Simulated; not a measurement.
**Electron–phonon renormalisation of the gap of MgO**

Aim: by how much do lattice vibrations shift the gap of MgO at 0 K and on heating? The cell was relaxed beforehand at this level; its volume lies 2.8 % under that of the starting entry.

Method: DFT PBEsol, scalar-relativistic, plane waves, PAW.

### Step 1. Starting point

The structure is hexagonal, space group P-6m2 (No. 187). Conventional cell: a = 2.909 Å, b = 2.909 Å, c = 2.657 Å, α = 90.00°, β = 90.00°, γ = 120.00°. Nearest to Mg lie 6 O at 2.14 Å. Nearest to O lie 6 Mg at 2.14 Å. Farther neighbours and most contacts between anions are not listed.

Coordinates:

```cif
data_structure
_symmetry_space_group_name_H-M 'P-6m2'
_symmetry_Int_Tables_number 187
_cell_length_a 2.9089
_cell_length_b 2.9089
_cell_length_c 2.6572
_cell_angle_alpha 90.000
_cell_angle_beta 90.000
_cell_angle_gamma 120.000
_cell_volume 19.47
loop_
_atom_site_label
_atom_site_type_symbol
_atom_site_symmetry_multiplicity
_atom_site_Wyckoff_symbol
_atom_site_fract_x
_atom_site_fract_y
_atom_site_fract_z
_atom_site_occupancy
Mg1 Mg 1 a 0.00000 0.00000 0.00000 1
O1 O 1 d 0.33333 0.66667 0.50000 1
```

### Step 2. Tight relaxation

The runs that follow take small differences, which need a base closer to rest than an ordinary relaxation gives.

Input file input.yaml:

```yaml
crystal:
  lattice:
    - [2.9089386924, -2.858e-07, 0.0]
    - [-1.4544690987, 2.5192149486, 0.0]
    - [0.0, 0.0, 2.6572080746]
  atoms:
    - { symbol: Mg, position: [0.0, 0.0, 0.0] }
    - { symbol: O, position: [0.3333333333, 0.6666666667, 0.5] }
kpoints:
  mp_grid: { grid: [9, 9, 8] }
hamiltonian:
  xc: pbesol
scf:
  occupations: { method: fixed }
output:
  forces: true
  stress: true
  eigenvalues: true
relax:
  adjacent_minimum: "off"
  f_tol: 0.001
  max_steps: 60
  cell: { stress_tol: 0.01 }
```

Launch:

```bash
> dft run input.yaml --threads 16 --pin off --max-ram 61440MiB --backend cuda --events-out ev --progress --plain --runs-dir out --max-vram 78GiB
```

Numbers of over 12 decimals in the logs are rounded to 6 here.

The program printed:

```text
Engine: dft, aarch64-unknown-linux-gnu
Pseudopotentials: kind: paw
Pseudopotential: Mg, paw, valence charge 10, recommended cutoff 420 eV (normal), Mg.paw
Pseudopotential: O, paw, valence charge 6, recommended cutoff 420 eV (normal), O.paw
Functional definition: PBEsol
  exchange = pbesol_x
  correlation = pbesol_c
device memory: the entry about to start is reckoned to put 1.0 GiB on a device that reports 179.9 GiB free (of which the cap on the GPU budget leaves the run 78.0 GiB)
GPU FFT provider: cuFFT
GPU libraries: cuBLAS 13.8.1, cuFFT 12.4.0, cuSOLVER 12.3.2
GPU matrix products: emulated (plane waves: as basis.precision tells), large ones in fixed point in workspaces of 1.00 GiB
Crystal: 2 atoms, lattice volume = 19.473 Å³
Basis set: ecut = 420 eV, 393 PW (Γ), exchange–correlation on 40×40×36 points (8 copies of the dense FFT grid, shifted against one another)
Bands: 12, of which v1, the nominal top of the filled ones, is band 8 counted from 1 (7 counted from 0)
Symmetry: 12 space group operations
Space group: P-6m2 (ITA 187), of the structure as read, at distance tolerance 2.7e-5 Å
k-points: 60 of 648 (time reversal used)
Non-local potential: Mg, projectors of the file, l = 0: 3, l = 1: 2, l = 2: 1
Non-local potential: O, projectors of the file, l = 0: 2, l = 1: 2, l = 2: 1
PAW form: soft (Blöchl's): semilocal exchange-correlation on the pseudo side does not see the compensation charge
PAW frozen core: Mg, regenerated for the run's functional, and the local potential with it (the file was generated under x = pbe(κ = 0.804, μ = 0.219515), c = pbe(β = 0.066725))
PAW frozen core: O, regenerated for the run's functional, and the local potential with it (the file was generated under x = pbe(κ = 0.804, μ = 0.219515), c = pbe(β = 0.066725))
PAW one-centre angular grid: Mg, 110 points (default); XC on 64 Gauss nodes
PAW one-centre angular grid: O, 110 points (default); XC on 64 Gauss nodes
Initial density: superposition of atomic densities (neutral atoms: chi_scale 0, normalization atom), corrected by the library's trained network
Initial wavefunctions: pseudopotential atomic-orbital guess
GPU buffer pool allocated for 7200 grid points (all kernels)
GPU transforms: local potential and band sums: pruned to the plane-wave sphere, on 20×20×18
Functional: x = pbesol(κ = 0.804, μ = 0.123457), c = pbesol(β = 0.046)
SCF iter   1: F=—  HF=-2475.199122 eV  |F-HF|=—  |Δ(HF+E_count)|=         —  Δρ=1.56e-2  dr2=3.98e-2  ethr=1.77e-3  ⟨swp⟩=4.1  Hψ=3856  notcnv=0  defer=94
preconditioner: auto → none  [insulator: Δε(μ)=2.975 eV  Ē_g=17.706 eV  n_scr=8 (ndim 8)  ℏωp=23.8 eV  f_vac=0.000  ε∞_Penn≈2.8]
SCF iter   2: F=—  HF=-2475.190463 eV  |F-HF|=—  |Δ(HF+E_count)|=   8.66e-3  Δρ=8.30e-3  dr2=8.96e-3  ethr=2.49e-4  ⟨swp⟩=2.2  Hψ=1482  notcnv=0  defer=119
SCF iter   3: F=—  HF=-2475.187774 eV  |F-HF|=—  |Δ(HF+E_count)|=   2.69e-3  Δρ=9.54e-4  dr2=7.59e-5  ethr=5.60e-5  ⟨swp⟩=2.0  Hψ=1006  notcnv=0  defer=119
SCF iter   4: F=—  HF=-2475.187789 eV  |F-HF|=—  |Δ(HF+E_count)|=   1.49e-5  Δρ=1.52e-4  dr2=1.78e-6  ethr=4.75e-7  ⟨swp⟩=2.0  Hψ=1154  notcnv=0  defer=97
iter 5 did not close the SCF: its close was put off for the readings that it lacked (scf_convergence_deferred on its scf_iter line)
SCF iter   5: F=-2475.187791 eV  HF=-2475.187791 eV  |F-HF|=2.03e-8  |Δ(HF+E_count)|=   1.68e-6  Δρ=1.53e-5  dr2=1.75e-8  ethr=1.11e-8  ⟨swp⟩=2.8  Hψ=1175  notcnv=0  defer=118
SCF iter   6: F=-2475.187791 eV  HF=-2475.187791 eV  |F-HF|=7.84e-10  |Δ(HF+E_count)|=   1.52e-8  Δρ=2.68e-6  dr2=3.95e-10  ethr=1.09e-10  ⟨swp⟩=4.6  Hψ=3231  notcnv=0
SCF 1 converged in 6 iterations: F = -2475.187791 eV  dr2 = 3.95e-10
  greatest PAW one-centre occupation: 1.000 electrons in one spin orbital (limit 2), on the Mg atom at site 0 (counted from 0), in its partial waves of l = 0
relax step   1: F+E_penalty+E_count = -2475.18779080 eV  Δ(F+E_penalty+E_count) = +0.000e0 eV  max|allowed force component| = 2.920e-17 eV/Å  Δτ_max = 0.0000 Å  P = -0.007 GPa  Ω = 19.473 Å³  (6 SCF iters, dr2 threshold 1.00e-7 eV, accepted)
device memory: the entry about to start is reckoned to put 1.0 GiB on a device that reports 179.9 GiB free (of which the cap on the GPU budget leaves the run 78.0 GiB)
GPU FFT provider: cuFFT
GPU libraries: cuBLAS 13.8.1, cuFFT 12.4.0, cuSOLVER 12.3.2
GPU matrix products: emulated (plane waves: as basis.precision tells), large ones in fixed point in workspaces of 1.00 GiB
Initial density: handed on by an earlier stage of this run
Initial wavefunctions: pseudopotential atomic-orbital guess (no wavefunctions were taken with the density)
GPU buffer pool allocated for 7200 grid points (all kernels)
GPU transforms: local potential and band sums: pruned to the plane-wave sphere, on 20×20×18
iter 1 solved again at ethr=6.02e-9 eV; its pass at ethr=3.10e-3 eV (dr2=9.63e-7 eV) is discarded
SCF iter   1: F=—  HF=-2475.187811 eV  |F-HF|=—  |Δ(HF+E_count)|=         —  Δρ=3.13e-6  dr2=4.22e-10  ethr=6.02e-9  ⟨swp⟩=3.3  Hψ=5959  notcnv=0  defer=119
preconditioner: auto → none  [insulator: Δε(μ)=3.142 eV  Ē_g=17.835 eV  n_scr=8 (ndim 8)  ℏωp=23.8 eV  f_vac=0.000  ε∞_Penn≈2.8]
SCF iter   2: F=—  HF=-2475.187791 eV  |F-HF|=—  |Δ(HF+E_count)|=   1.99e-5  Δρ=1.73e-6  dr2=2.05e-10  ethr=2.63e-12  ⟨swp⟩=3.1  Hψ=1415  notcnv=0  defer=119
SCF iter   3: F=—  HF=-2475.187791 eV  |F-HF|=—  |Δ(HF+E_count)|=  2.12e-10  Δρ=8.39e-7  dr2=4.71e-11  ethr=1.28e-12  ⟨swp⟩=2.1  Hψ=915  notcnv=0  defer=119
SCF iter   4: F=—  HF=-2475.187791 eV  |F-HF|=—  |Δ(HF+E_count)|=  7.09e-11  Δρ=4.06e-7  dr2=2.23e-11  ethr=2.94e-13 (applied; sched 1.00e-12)  ⟨swp⟩=2.0  Hψ=913  notcnv=0  defer=119
SCF iter   5: F=-2475.187791 eV  HF=-2475.187791 eV  |F-HF|=4.55e-13  |Δ(HF+E_count)|=  4.55e-13  Δρ=5.03e-8  dr2=2.02e-13  ethr=1.00e-12  ⟨swp⟩=6.0  Hψ=3745  notcnv=0
SCF 2 converged in 5 iterations: F = -2475.187791 eV  dr2 = 2.02e-13
relax step   2: F+E_penalty+E_count = -2475.18779080 eV  Δ(F+E_penalty+E_count) = +3.092e-11 eV  max|allowed force component| = 2.920e-17 eV/Å  Δτ_max = 0.0000 Å  P = -0.007 GPa  Ω = 19.473 Å³  stress off target by 7.01e-3 GPa  SCF on the basis re-selected at this cell (its energy is not comparable with the rows above)  (5 SCF iters)
basis re-selected at this cell: Δ(F+E_penalty+E_count) = +3.092e-11 eV, ΔP = -0.000 GPa vs the last step (what re-selecting the basis moved, of the pressure what is left beyond the Pulay correction that the steps carried, after the strain that the cell walked since its last selection, with what the two solves' SCF thresholds leave and, on support functions, any second-order correction that the steps lacked; it is no  [...]
SCF converged after 5 iterations
Free energy (F): -2475.187791 eV
Harris-Foulkes:  -2475.187791 eV  (|F-HF|=4.55e-13)
Internal energy: -2475.187791 eV  (E = F + TS)
E sigma→0 (E₀):  -2475.187791 eV
Fermi energy:    8.137430 eV
--- Per-component energies (eV) ---
  E_band       = -300.160403
  E_kinetic    = 254.304364
  E_local      = -1640.494619  (includes V_loc(G=0)·N_el)
  E_nonlocal   = 143.825395
  E_hartree    = 568.585408
  E_xc         = -103.665715
  E_vxc        = -133.560825  (∫ρ·V_xc dr)
  E_paw        = -433.086216  (= ΣΔE_a)
  E_vpaw       = -61.408007  (= ΣTr[D̂ρ^β])
  E_aug_tail   = 0.002485  (compensation charges beyond the density's cutoff)
  E_ewald      = -1264.753043
  E_core_change = 0.094150  (= ΣΔE_core)
  E_smearing   = -0.000000  (= −TS)
  E_closure    = -0.000000  (closes the sum)
  Σ components = -2475.187791   (vs F -2475.187791, Δ=0.00e0)
--- Forces (eV/Å), atoms counted from 1 ---
  atom   1  Mg     0.00000000    -0.00000000     0.00000000
  atom   2  O     -0.00000000     0.00000000     0.00000000
  max |Σ_I F_I| component: 5.26e-17 eV/Å
--- Stress (GPa, compression-positive) ---
       -0.007010       0.000000       0.000000
        0.000000      -0.007010       0.000000
        0.000000       0.000000      -0.006161
  P = ⅓ Tr σ = -0.0067 GPa (-0.067 kbar)
--- Band table (eV; the first three rows and the last of 60) ---
  k-point 0: bands = [... 4 lower, -9.3668, 7.5293, 7.5293, 7.7233, 11.2789, 19.9589, 23.8756, 23.8756]
  k-point 1: bands = [... 4 lower, -9.2170, 6.6007, 7.6016, 7.6016, 12.1326, 20.1189, 24.0725, 24.0725]
  k-point 2: bands = [... 4 lower, -8.8267, 4.7050, 7.7814, 7.7814, 13.5791, 19.8743, 24.6377, 24.6377]
  k-point 59: bands = [... 4 lower, -7.3408, 4.5142, 5.5552, 5.5691, 14.4304, 18.8570, 21.7944, 22.9688]
--- Relaxed structure (1 steps of the walk, 1 accepted, 1 SCFs on fresh bases) ---
  F+E_penalty+E_count = -2475.18779080 eV   max|allowed force component| = 2.920e-17 eV/Å   (the final SCF, on the basis selected at the relaxed cell)
  cell:  # Å, volume = 19.4727 Å³
    - [2.908939, -2.8579419154923647e-7, 0.0]
    - [-1.454469, 2.519215, 0.0]
    - [0.0, 0.0, 2.6572080746]
  atoms:
    - { symbol: Mg, position: [0.0, -3.7007434155248937e-17, 0.0] }
    - { symbol: O, position: [0.333333, 0.666667, 0.500000] }
```

Run time: 2 s. Hardware: 1 × NVIDIA GB200 with 16 threads of Arm Neoverse V2, shared host; peak memory 0.98 GiB.

Little changed from the start: no atom moved by 0.005 Å and no cell edge by 0.1 %.

A gap read on the k-mesh alone can miss the band edges.

Numbers from this step:

```yaml
free_energy: -2475.1878 eV
pressure: -0.006727 GPa
energy_per_atom: -1237.5939 eV
volume_per_atom: 9.736 Å³/atom
vbm_k: 0.3333, 0.3333, 0
cbm_k: 0, 0, 0
gap_on_the_ground_state_mesh: 3.141 eV
direct_gap_on_the_ground_state_mesh: 3.556 eV
```

### Step 3. Curvature at the band edges

The curvature is taken from levels at small steps around each extremum, in 13 directions and at two step lengths.

input.yaml, the sections that differ from step 2:

```yaml
scf:
  occupations: { method: gaussian, width: 0.01 }
  n_extra_bands: 8
output:
  eigenvalues: true
  eigenstates:
    kpoints:
      - [0.0, 0.0, 0.0]
      - [0.003703776, -0.001851888, 0.0]
      - [0.0, 0.003207564, 0.0]
      - [0.0, 0.0, 0.003383262]
      - [0.002618965, 0.000958608, 0.0]
      - [0.002618965, -0.003577573, 0.0]
      - [0.002618965, -0.001309482, 0.002392328]
      - [0.002618965, -0.001309482, -0.002392328]
      [... 151 more points cut here ...]
checkpoint:
  read: start.run
  write: ck
  compress: false
  write_wavefunctions: false
  write_every: 100000
# crystal, kpoints, hamiltonian: as in step 2
# relax: removed
```

The program printed:

```text
Warning: checkpoint.read: basis.xc_grid differs: saved 2, current 1 (points along each axis for each point of the dense box; where the key is left out runs that use forces, runs that use the stress, dielectric runs by a finite field, finite-displacement phonons, runs of phonons.displacement_patterns under a GGA or a meta-GGA, phonons by method: dfpt, dielectric runs by the response, runs on support functions, runs on [...]
[...]
GPU FFT provider: cuFFT
GPU libraries: cuBLAS 13.8.1, cuFFT 12.4.0, cuSOLVER 12.3.2
[...]
Crystal: 2 atoms, lattice volume = 19.473 Å³
Basis set: ecut = 420 eV, 393 PW (Γ)
Bands: 16, of which v1, the nominal top of the filled ones, is band 8 counted from 1 (7 counted from 0)
Symmetry: 12 space group operations
[...]
k-points: 60 of 648 (time reversal used)
[...]
GPU buffer pool allocated for 7200 grid points (all kernels)
[...]
SCF iter   1: F=—  HF=-2475.187803 eV  |F-HF|=—  |Δ(HF+E_count)|=         —  Δρ=1.68e-6  dr2=3.47e-10  ethr=3.19e-8  ⟨swp⟩=3.1  Hψ=7887  notcnv=0
eigensolver tolerance schedule: the retry pair's looser diagonalisation over-reported the residual by 14715.97 of it (diagonalisation noise at 0.18 of the residual, at the tolerance the schedule requests for it); recorded, not acted on — ethr = c·dr2/N_el stays at c = 1.0e-1
[...]
SCF iter   6: F=-2475.187803 eV  HF=-2475.187803 eV  |F-HF|=4.55e-13  |Δ(HF+E_count)|=  9.09e-13  Δρ=7.33e-10  dr2=6.00e-17  ethr=1.00e-12  ⟨swp⟩=1.0  Hψ=2160  notcnv=0
SCF 1 converged in 6 iterations: F = -2475.187803 eV  dr2 = 6.00e-17
[...]
NSCF: frozen V_eff on 159 k-points, pencils in batches of 32, up to order 76
SCF converged after 6 iterations
Free energy (F): -2475.187803 eV
[...]
Internal energy: -2475.187803 eV  (E = F + TS)
E sigma→0 (E₀):  -2475.187803 eV
Fermi energy:    9.708201 eV
[...]
--- Band table (eV; the first three rows and the last of 60) ---
  k-point 0: bands = [... 4 lower, -9.3668, 7.5293, 7.5293, 7.7233, 11.2790, 19.9590, 23.8757, 23.8757, ... 4 higher]
  k-point 1: bands = [... 4 lower, -9.2169, 6.6007, 7.6016, 7.6016, 12.1327, 20.1190, 24.0726, 24.0726, ... 4 higher]
  k-point 2: bands = [... 4 lower, -8.8267, 4.7051, 7.7814, 7.7814, 13.5791, 19.8744, 24.6378, 24.6378, ... 4 higher]
  k-point 59: bands = [... 4 lower, -7.3408, 4.5143, 5.5552, 5.5691, 14.4304, 18.8570, 21.7945, 22.9689, ... 4 higher]
```

It took 1 s on 1 × NVIDIA GB200 with 16 threads; peak memory 0.95 GiB; 1.8 s of CPU time.

Reading the cycles: dr2 is the Hartree energy of the density residual (eV), the measure of convergence; HF is the Harris–Foulkes estimate of the energy, which meets the free energy F at convergence.

Numbers from this step:

- gap: 3.142 eV
- gap on the ground-state mesh: 3.142 eV
- least direct gap at the extrema: 3.556 eV

Principal masses from central differences at 0.008 and 0.03 1/Å; none where several bands meet, where no mass tensor could be fitted or where the gap at the point is too small for a parabola. Band extrema:

```tsv
band	point	k1	k2	k3	valleys in the zone	degeneracy	E - E_VBM (eV)	direct gap there (eV)	m1 (m_e)	m2 (m_e)	m3 (m_e)	DOS mass of one valley (m_e)	conductivity mass (m_e)	non-parabolicity (1/eV)
conduction	(0,0,0)	0	0	0	1	1	3.142	3.556	0.289	0.309	0.309	0.302	0.302	-
valence	(0.33,0.33,0)	0.3333	0.3333	0	2	1	0	8.507	0.461	12	12	4.05	1.29	-
valence	(0,0,-0.5)	0	0	-0.5	1	2	-0.0853	8.512	-	-	-	-	-	-
```

Cartesian directions of the cell. Directional masses, by row:

```tsv
band	point	branch from the edge	offset from the edge (eV)	m along 100 (m_e)	m along 010 (m_e)	m along 001 (m_e)	m along 110 (m_e)	m along 101 (m_e)	m along 011 (m_e)	m along 111 (m_e)
conduction	(0,0,0)	1	0	0.309	0.309	0.289	0.309	0.299	0.299	0.302
valence	(0.33,0.33,0)	1	0	12	12	0.461	12	0.889	0.889	1.29
valence	(0,0,-0.5)	1	0	2.86	2.86	3.87	2.86	3.29	3.29	3.13
valence	(0,0,-0.5)	2	0	0.534	0.534	3.87	0.534	0.938	0.938	0.749
```

The refined gap is 3.142 eV, within a few meV of the value on the ground-state mesh.

(Continued in part 2 of 3.)

[Launcher and loader lines and one remark on files are left out of these logs.]

[Logs are printed without paths, hosts, clocks, repeated set-up lines and the standing remarks that a program may print on its own settings, such as how far it seeks lower states.]

[Hosts, paths, dates, database ids (printed as entryN), source tags and the programs' standing remarks are cut or masked in the printed files.]
